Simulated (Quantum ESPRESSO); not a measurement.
Records of electronic-structure calculations.

```
Iridium (Fm-3m): electron-phonon coupling
1.0
     0.00000    1.90465    1.90465
     1.90465    0.00000    1.90465
     1.90465    1.90465    0.00000
Ir
1
Direct
  0.00000 0.00000 0.00000
# method: DFT LDA, scalar-relativistic, plane waves, PseudoDojo norm-conserving pseudopotentials
# program: Quantum ESPRESSO 7.5
# settings of one run: cutoff 68 Ry, 16×16×16 k-mesh, Marzari-Vanderbilt occupations, smearing width 0.02 Ry, response threshold 1.00e-18, electron phonon on, 4×4×4 q-mesh
# notes: The database entry behind the starting cell differs from later determinations by our own check (0.1 to 0.3 % short, probably kX units). These are harmonic frequencies at zero temperature: anharmonic shifts and linewidths and thermal expansion are left out. Spin-orbit coupling is left out, which can matter for the heavy elements here. In a metal the frequencies hang on the k mesh and the smearing, most of all near Kohn anomalies.
# space group after relaxation: Fm-3m
# volume per atom: 13.8 Å³
# q mesh: 4×4×4
# lowest mode on the q mesh (acoustic ones at the zone centre apart): 86.2 cm⁻¹
# zero-point energy per atom: 27.3 meV
# heat capacity at 300 K: 23.9 J/(mol atoms K)
# vibrational entropy at 300 K: 35.0 J/(mol atoms K)
# coupling constant for broadenings of 0.01 to 0.04 Ry: 0.46 to 0.51
# logarithmic mean frequency over the same range: 200 to 202 K
# imaginary modes on the q mesh: none
```

Wall times in the study that this comes from, which may hold more runs than are used here (LDA, Ir, 1 atom), on shared hosts:

| program | run | k-mesh | cutoff | q-mesh | hardware | runs | wall time |
| --- | --- | --- | --- | --- | --- | --- | --- |
| Quantum ESPRESSO's pw.x | SCF | 8×8×8 | 68 Ry | – | 4 MPI ranks of Arm Neoverse V1 | 1 | 1.9 s |
| Quantum ESPRESSO's pw.x | cell relaxation | 16×16×16 | 82 Ry | – | 4 MPI ranks of Arm Neoverse V1 | 1 | 35 s |
| Quantum ESPRESSO's pw.x | SCF | 16×16×16 | 68 Ry | – | 4 MPI ranks of Arm Neoverse V1 | 2 | 8.2 s each |
| Quantum ESPRESSO's pw.x | SCF | 32×32×32 | 68 Ry | – | 4 MPI ranks of Arm Neoverse V1 | 1 | 36 s |
| Quantum ESPRESSO's ph.x | phonons by linear response | 16×16×16 | 68 Ry | 4×4×4 | 4 MPI ranks of Arm Neoverse V1 | 1 | 57 min |
| Quantum ESPRESSO's q2r.x | real-space force constants | 16×16×16 | 68 Ry | 4×4×4 | 1 thread of Arm Neoverse V1 | 1 | 0.47 s |
| Quantum ESPRESSO's matdyn.x | phonon dispersion | 16×16×16 | 68 Ry | 4×4×4 | 1 thread of Arm Neoverse V1 | 1 | 0.46 s |
| Quantum ESPRESSO's matdyn.x | phonon density of states, Eliashberg function | 16×16×16 | 68 Ry | 4×4×4 | 1 thread of Arm Neoverse V1 | 1 | 32 s |

Each time is that of one step. Some steps read the files of earlier runs, which need not all be listed here.

[Host names and launcher messages were left out of these logs when they were recorded.]

[Logs are printed without paths, hosts, clocks, repeated set-up lines and the standing remarks that a program may print on its own settings, such as how far it seeks lower states.]

[Hosts, paths, dates, database ids (printed as entryN), source tags and the programs' standing remarks are cut or masked in the printed files.]
